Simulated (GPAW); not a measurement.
Two runs on BaMg2Sb2 (P-3m1).

```
Ba Mg Sb
1.0
     4.77000    0.00000    0.00000
    -2.38500    4.13094    0.00000
     0.00000    0.00000    8.10000
Ba Mg Sb
1 2 2
Direct
  0.00000 0.00000 0.00000
  0.33333 0.66667 0.62470
  0.66667 0.33333 0.37530
  0.33333 0.66667 0.26800
  0.66667 0.33333 0.73200
```

The cell and positions come from the Crystallography Open Database and are kept as given unless a step says otherwise. Spin-orbit coupling is left out unless a run names it.

The first (GPAW, G0W0 on LDA, PAW, 3×3×2 mesh, 120 bands, screening to 48 eV, Godby-Needs plasmon pole) moved the gap on the mesh from 1.04 eV to 1.41 eV.

**Question.** What gap does the second give (GPAW, G0W0 on LDA, extrapolated in the cutoff, PAW, 3×3×2 mesh, screening to 80 eV, Godby-Needs plasmon pole)?

1.72 eV, that is +0.31 eV from the first. 

These stock PAW sets were not made for GW.

In the G0W0, extrapolated in the cutoff run levels were corrected at 2 k points alone, so a gap called «on the mesh» is the least over those, and an edge elsewhere would be missed.

Wall times in the study that this comes from, which may hold more runs than are used here (GPAW, LDA, BaMg2Sb2, 5 atoms, cutoff 450 eV), all on 4 MPI ranks of Arm Neoverse N1, shared host:

| run | k-mesh | bands | screening cutoff | frequencies | wall time |
| --- | --- | --- | --- | --- | --- |
| SCF | 6×6×4 | – | – | – | 95 s |
| states at fixed density | 3×3×2 | 269 | – | – | 2.6 min |
| G0W0 | 3×3×2 | 120 | 48 eV | plasmon pole | 44 s |
| G0W0 | 3×3×2 | – | 80 eV | plasmon pole | 3 min |

Each time is that of one step. Some steps read the files of earlier runs, which need not all be listed here.

[Paths, hosts, dates, memory and timing lines, banners, echoed tables and standing remarks are left out of the program output.]

[Logs are printed without paths, hosts, clocks, repeated set-up lines and the standing remarks that a program may print on its own settings, such as how far it seeks lower states.]

[Runs of the session that timed out or met a known fault of the program may be left out.]

[Hosts, paths, dates, database ids (printed as entryN), source tags and the programs' standing remarks are cut or masked in the printed files.]
